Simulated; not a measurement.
# DyAl3: unfolded bands, part 2 of 2

Aim: the bands of DyAl3 unfolded onto the small cell's zone, to see what the superstructure does to them. Spin–orbit coupling is left out of the bands unless a step names it.

DFT, LDA+U, plane-wave PAW, default files, scalar-relativistic.

So far: Set-up; Effective bands.

In doubt: a part-filled 4f shell, where there is one, can sit in one of many states, so energies may not be the lowest and differences between runs may mislead.

## (2) Effective bands (continued)

Simulated valence spectra by photon energy, shown to 13 eV, since a deeper line would dwarf them at some energies; the 100 % can be that line's tail at the edge; this run's widths, added to any smearing of the DOS itself: Gaussian 0.15 eV, Lorentzian 0.05 eV plus 0.03 an eV of depth. Table of intensity by binding energy, zero at the Fermi level; values in % of the maximum within 13 eV:

| binding energy (eV) | 21.2 eV | 150 eV | 400 eV | 1486.7 eV | 5950 eV |
| --- | --- | --- | --- | --- | --- |
| -1.0 | 0.646 | 0.110 | 0.105 | 0.138 | 0.467 |
| -0.5 | 1.19 | 0.137 | 0.128 | 0.179 | 0.621 |
| 0.0 | 23.6 | 0.766 | 0.613 | 1.41 | 6.31 |
| 0.5 | 47.5 | 1.08 | 0.816 | 2.35 | 11.3 |
| 1.0 | 50.5 | 1.22 | 0.860 | 2.46 | 11.8 |
| 1.5 | 88.5 | 2.18 | 1.39 | 4.12 | 20.1 |
| 2.0 | 66.0 | 2.22 | 1.33 | 3.42 | 16.8 |
| 2.5 | 33.8 | 1.59 | 1.07 | 2.28 | 10.9 |
| 3.0 | 37.8 | 2.00 | 1.45 | 2.90 | 13.5 |
| 3.5 | 30.6 | 2.47 | 2.09 | 3.34 | 12.3 |
| 4.0 | 33.0 | 6.91 | 6.51 | 7.86 | 17.7 |
| 4.5 | 58.5 | 56.3 | 55.9 | 57.2 | 66.6 |
| 5.0 | 41.3 | 9.46 | 8.90 | 10.7 | 25.0 |
| 5.5 | 20.9 | 3.24 | 2.82 | 3.85 | 12.8 |
| 6.0 | 16.1 | 2.56 | 2.26 | 3.03 | 9.69 |
| 6.5 | 19.4 | 3.64 | 3.34 | 4.20 | 11.2 |
| 7.0 | 20.8 | 10.1 | 9.76 | 10.6 | 17.6 |
| 7.5 | 39.1 | 60.5 | 60.3 | 60.8 | 65.0 |
| 8.0 | 27.9 | 46.6 | 46.4 | 46.8 | 50.1 |
| 8.5 | 47.1 | 92.9 | 92.8 | 92.9 | 93.1 |
| 9.0 | 7.36 | 11.8 | 11.7 | 11.9 | 14.9 |
| 9.5 | 2.32 | 3.52 | 3.50 | 3.59 | 4.96 |
| 10.0 | 1.16 | 1.72 | 1.71 | 1.77 | 2.67 |
| 10.5 | 0.733 | 1.03 | 1.03 | 1.09 | 1.96 |
| 11.0 | 0.518 | 0.695 | 0.695 | 0.753 | 1.65 |
| 11.5 | - | 0.502 | 0.503 | 0.564 | 1.52 |
| 12.0 | - | 0.381 | 0.383 | 0.448 | 1.47 |
| 12.5 | - | 0.300 | 0.303 | 0.373 | 1.49 |

Maxima picked by a test of local sharpness, so broad peaks and shoulders can be missing; peaks within 0.45 eV of a curve's cut are left out. Valence peaks, by row:

| photon energy (eV) | binding energy (eV) | height (% of the maximum within 13 eV) | main shell | its share (%) |
| --- | --- | --- | --- | --- |
| 21.2 | 8.45 | 50.68 | Dy 4f | 91.57 |
| 21.2 | 7.45 | 42.48 | Dy 4f | 71.98 |
| 21.2 | 4.55 | 59.89 | Dy 5d | 47 |
| 21.2 | 3 | 38.04 | Dy 5d | 90.25 |
| 21.2 | 1.7 | 100 | Dy 5d | 96.33 |
| 21.2 | 0.55 | 47.74 | Dy 5d | 96.85 |
| 150 | 8.45 | 100 | Dy 4f | 99.57 |
| 150 | 7.45 | 66.41 | Dy 4f | 98.77 |
| 150 | 4.5 | 59.3 | Dy 4f | 97.96 |
| 400 | 8.45 | 100 | Dy 4f | 99.76 |
| 400 | 7.45 | 66.17 | Dy 4f | 99.32 |
| 400 | 4.5 | 58.93 | Dy 4f | 98.77 |
| 1487 | 23.45 | 28.05 | Dy 5p | 99.74 |
| 1487 | 21.95 | 29.62 | Dy 5p | 99.69 |
| 1487 | 8.45 | 100 | Dy 4f | 99.34 |
| 1487 | 7.45 | 66.66 | Dy 4f | 98.18 |
| 1487 | 4.5 | 60.25 | Dy 4f | 96.2 |
| 1487 | 1.7 | 4.651 | Dy 5d | 76.49 |
| 5950 | 23.45 | 433.4 | Dy 5p | 99.93 |
| 5950 | 21.95 | 457.5 | Dy 5p | 99.92 |
| 5950 | 8.45 | 100 | Dy 4f | 94.32 |
| 5950 | 7.45 | 70.77 | Dy 4f | 87.8 |
| 5950 | 4.5 | 69.37 | Dy 4f | 79.32 |
| 5950 | 3 | 13.58 | Dy 5d | 50.82 |
| 5950 | 1.7 | 23.08 | Dy 5d | 83.92 |
| 5950 | 0.5 | 11.28 | Dy 5d | 82.2 |

The intensity has structure finer than the step of the table below, so its rows give means over 1 eV, whole bins alone (the curve runs from -25.0 to 1.38 eV). Peaks (eV: height): Al K-beta -1.7: 99.8; Al K-beta, E along x -1.7: 99.6; Al K-beta, E along y -1.7: 99.9; Al K-beta, E along z -1.7: 99.9; Al L2,3 -7.3: 49.8, -4.8: 99.2.

Shapes are the site's partial DOS without matrix elements, which overweights lines from ligand s bands. Intensity against emission energy less the core level's binding energy, zero at the Fermi level; means over each step; values in % of the unpolarised maximum:

| emission energy less the core level's binding energy (eV) | Al K-beta | Al K-beta, E along x | Al K-beta, E along y | Al K-beta, E along z | Al L2,3 |
| --- | --- | --- | --- | --- | --- |
| -24 | 1.68 | 1.68 | 1.67 | 1.67 | 0.727 |
| -23 | 2.40 | 2.40 | 2.40 | 2.40 | 1.01 |
| -22 | 2.94 | 2.94 | 2.94 | 2.94 | 1.50 |
| -21 | 1.16 | 1.15 | 1.16 | 1.16 | 0.373 |
| -20 | 0.423 | 0.422 | 0.423 | 0.423 | 0.127 |
| -19 | 0.276 | 0.276 | 0.276 | 0.276 | 0.0919 |
| -18 | 0.237 | 0.237 | 0.236 | 0.236 | 0.0865 |
| -17 | 0.233 | 0.233 | 0.233 | 0.233 | 0.0924 |
| -16 | 0.251 | 0.251 | 0.250 | 0.250 | 0.106 |
| -15 | 0.286 | 0.286 | 0.285 | 0.285 | 0.129 |
| -14 | 0.342 | 0.342 | 0.341 | 0.341 | 0.166 |
| -13 | 0.430 | 0.430 | 0.429 | 0.429 | 0.225 |
| -12 | 0.575 | 0.575 | 0.574 | 0.574 | 0.334 |
| -11 | 0.851 | 0.852 | 0.851 | 0.851 | 0.580 |
| -10 | 1.61 | 1.61 | 1.61 | 1.61 | 1.77 |
| -9 | 5.47 | 5.47 | 5.47 | 5.47 | 16.3 |
| -8 | 13.9 | 13.9 | 13.9 | 13.9 | 34.3 |
| -7 | 21.0 | 21.0 | 21.0 | 21.0 | 44.5 |
| -6 | 22.8 | 22.9 | 22.8 | 22.8 | 37.7 |
| -5 | 30.1 | 29.9 | 30.2 | 30.2 | 79.7 |
| -4 | 30.6 | 30.7 | 30.6 | 30.6 | 57.0 |
| -3 | 47.0 | 47.4 | 46.8 | 46.8 | 35.9 |
| -2 | 84.8 | 85.0 | 84.6 | 84.6 | 20.1 |
| -1 | 59.8 | 59.6 | 59.9 | 59.9 | 8.78 |
| 0 | 22.4 | 22.1 | 22.0 | 22.0 | 5.97 |

Shapes are the site's partial DOS without matrix elements, which overweights lines from ligand s bands. Emission peaks, by row:

| line | energy (eV) | height (%) |
| --- | --- | --- |
| Al K-beta | -6.75 | 21.54 |
| Al K-beta | -5 | 30.9 |
| Al K-beta | -1.75 | 100 |
| Al K-beta, E along x | -6.75 | 21.56 |
| Al K-beta, E along x | -5.1 | 30.9 |
| Al K-beta, E along x | -1.75 | 99.88 |
| Al K-beta, E along y | -6.75 | 21.53 |
| Al K-beta, E along y | -1.75 | 100 |
| Al K-beta, E along z | -6.75 | 21.53 |
| Al K-beta, E along z | -1.75 | 100 |
| Al L2,3 | -7.3 | 49.92 |
| Al L2,3 | -4.85 | 100 |
| Al L2,3 | -3.1 | 40.18 |
| Al L2,3 | -0.15 | 12.06 |

The spectra weight each projected shell by its atomic cross section (Dirac–Hartree–Slater) and angular factor, for linear light with the analyser at 10° from the polarisation. Broadening, on top of any smearing of the DOS itself: a Gaussian of 0.15 eV and a Lorentzian of 0.05 eV plus 0.03 times the binding energy (full widths), Fermi edge at 20 K. Curves are cut 10 eV under the photon energy, above any shell that the free atom's threshold puts out of reach, or at the lower edge of the window: 11.2 eV at 21.2 eV, 25.1 eV at 150 eV, 25.1 eV at 400 eV, 25.1 eV at 1486.7 eV and 25.1 eV at 5950 eV. A star in tables and legends marks shells that hold the states left over by the projection (0.3 % of the filled ones), a stand-in for orbitals that the files don't project on. Dipole terms alone, which is rough above 3 keV; no background, satellites or final-state effects.

How the area divides among the shells (%):

| shell | 21.2 eV | 150 eV | 400 eV | 1486.7 eV | 5950 eV |
| --- | --- | --- | --- | --- | --- |
| Dy 5p | 0.0 | 2.1 | 5.1 | 28.8 | 80.9 |
| Dy 5d | 73.6 | 0.2 | 0.8 | 4.3 | 4.3 |
| Dy 4f | 18.7 | 92.0 | 91.6 | 63.7 | 11.0 |
| Al 3s | 5.7 | 2.4 | 1.4 | 2.4 | 3.0 |
| Al 3p | 1.6 | 3.3 | 1.0 | 0.4 | 0.1 |

States with weight above 0.08 nearest the zero at Γ of the zone, within the window kept, -9.0 to 3.1 eV (levels that the program groups as degenerate share a row):

| E (eV) | weight, total | spin |
| --- | --- | --- |
| -4.54 | 0.48 | down |
| -1.33 | 0.09 | down |
| 1.26 | 0.23 | down |
| 1.50 | 0.27 | up |
| 1.57 | 0.13 | up |
| 1.67 | 0.51 | down |
| 1.90 | 0.27 | down |
| 1.92 | 0.12 | down |
| 1.92 | 0.23 | down |
| 2.04 | 0.25 | down |

States with weight above 0.08 nearest the zero at X of the zone, within the window kept, -9.0 to 3.1 eV (levels that the program groups as degenerate share a row):

| E (eV) | weight, total | spin |
| --- | --- | --- |
| -1.33 | 0.87 | down |
| -1.32 | 0.08 | down |
| -1.32 | 0.88 | up |
| 1.26 | 0.27 | down |
| 1.50 | 0.82 | up |
| 1.57 | 0.32 | up |
| 1.67 | 0.50 | down |
| 1.68 | 0.32 | down |
| 1.90 | 0.24 | down |
| 1.92 | 0.85 | down |

States with weight above 0.08 nearest the zero at U of the zone, within the window kept, -9.0 to 3.1 eV (levels that the program groups as degenerate share a row):

| E (eV) | weight, total | spin |
| --- | --- | --- |
| -1.66 | 0.72 | up |
| -1.47 | 0.73 | down |
| -1.45 | 0.71 | up |
| -1.37 | 0.72 | down |
| -0.06 | 0.65 | up |
| -0.04 | 0.62 | down |
| 1.09 | 0.10 | down |
| 1.40 | 0.27 | down |
| 1.60 | 0.24 | down |
| 1.73 | 0.23 | down |

States with weight above 0.08 nearest the zero at K of the zone, within the window kept, -9.0 to 3.1 eV (levels that the program groups as degenerate share a row):

| E (eV) | weight, total | spin |
| --- | --- | --- |
| -1.66 | 0.72 | up |
| -1.47 | 0.73 | down |
| -1.45 | 0.71 | up |
| -1.37 | 0.72 | down |
| -0.06 | 0.65 | up |
| -0.04 | 0.62 | down |
| 1.09 | 0.10 | down |
| 1.40 | 0.27 | down |
| 1.60 | 0.24 | down |
| 1.73 | 0.23 | down |

At this lattice the functional leaves a pressure of -4.1 GPa, which narrows the bands against the functional's own equilibrium. At the Fermi level the DOS is 1.38 states/eV a cell, and on the broadened curves Al 3p holds 45 % of the total there.

## (3) Results

```yaml
least_gap_of_the_main_run_on_its_meshes_and_path: under 0.05 eV or none
weight_of_the_stored_levels_near_the_edges_6_ev_each_way_at_most_held_by_levels_of_under_half_a_state: 68 %, in 19.7 levels a point
strongest_listed_peak_within_13_ev_of_the_zero_at_1486p7_ev: 8.4 eV binding, mostly Dy 4f
strongest_listed_peak_within_13_ev_of_the_zero_at_21p2_ev: 1.7 eV binding, mostly Dy 5d
dy_4f_centre_of_the_filled_part: -7.28 eV (9.0 states an atom)
```

**Reading.** In DyAl3, 7 % of the unfolded weight of the stored levels near the edges (6 eV each way at most) lies in levels of weight 0.8 or more, which follow one band of the small cell, and 68 % in levels under 0.5; close or degenerate levels can share a band's weight without a visible splitting, and the cell has no clear gap on its mesh. At 21.2 eV the valence spectrum has its highest listed peaks within 10.8 eV at 0.6 eV (Dy 5d), 1.7 eV (Dy 5d), 4.5 eV (mixed, Dy 5d leading), 7.5 eV (Dy 4f) and 8.4 eV (Dy 4f). At 1486.7 eV the valence spectrum has its highest listed peaks within 13 eV at 4.5 eV (Dy 4f), 7.5 eV (Dy 4f) and 8.4 eV (Dy 4f). The shell named is the one with most of the intensity, cross sections included, not always the one with most states there. The Dy 5d share drops to 0 % at 150 eV: its radial node makes the dipole matrix element pass through a Cooper minimum near there. The state is magnetic, reached from one typed start; no other magnetic start was tried. The structure comes from a computed Materials Project entry, not from a measurement. Band theory can't give the multiplets or the screened and unscreened peaks that open f shells show in photoemission, so the f part is a rough guide. Spin–orbit coupling is left out, which matters for the heavy atoms here. The small cell is a construct: the lattice that results if the sites told apart by the superstructure are taken as alike. No such crystal need exist. Point labels of the unfolded spectra are those of the small cell's ideal zone; band tables of other cells use their own zones, and a strained cell shifts the points a little. In an ordered cell, fractional weights come from the new period, which folds the small cell's bands onto each other and mixes them.

Run time: 13 s on 4 threads of AMD EPYC 9R14 (Zen 4), shared host (SCF, states at listed k-points, bands and DOS, LDA+U, spin-polarised, DyAl3, 4 atoms, k-mesh 8×8×8, cutoff 420 eV, dense mesh 12×12×12).

[Logs are printed without paths, hosts, clocks, repeated set-up lines and the standing remarks that a program may print on its own settings, such as how far it seeks lower states.]

[Hosts, paths, dates, database ids (printed as entryN), source tags and the programs' standing remarks are cut or masked in the printed files.]

[Maps of the electrostatic potential energy from the program leave out the sawtooth potential of an applied field or a dipole correction, so their vacuum need not be flat; work functions include it.]
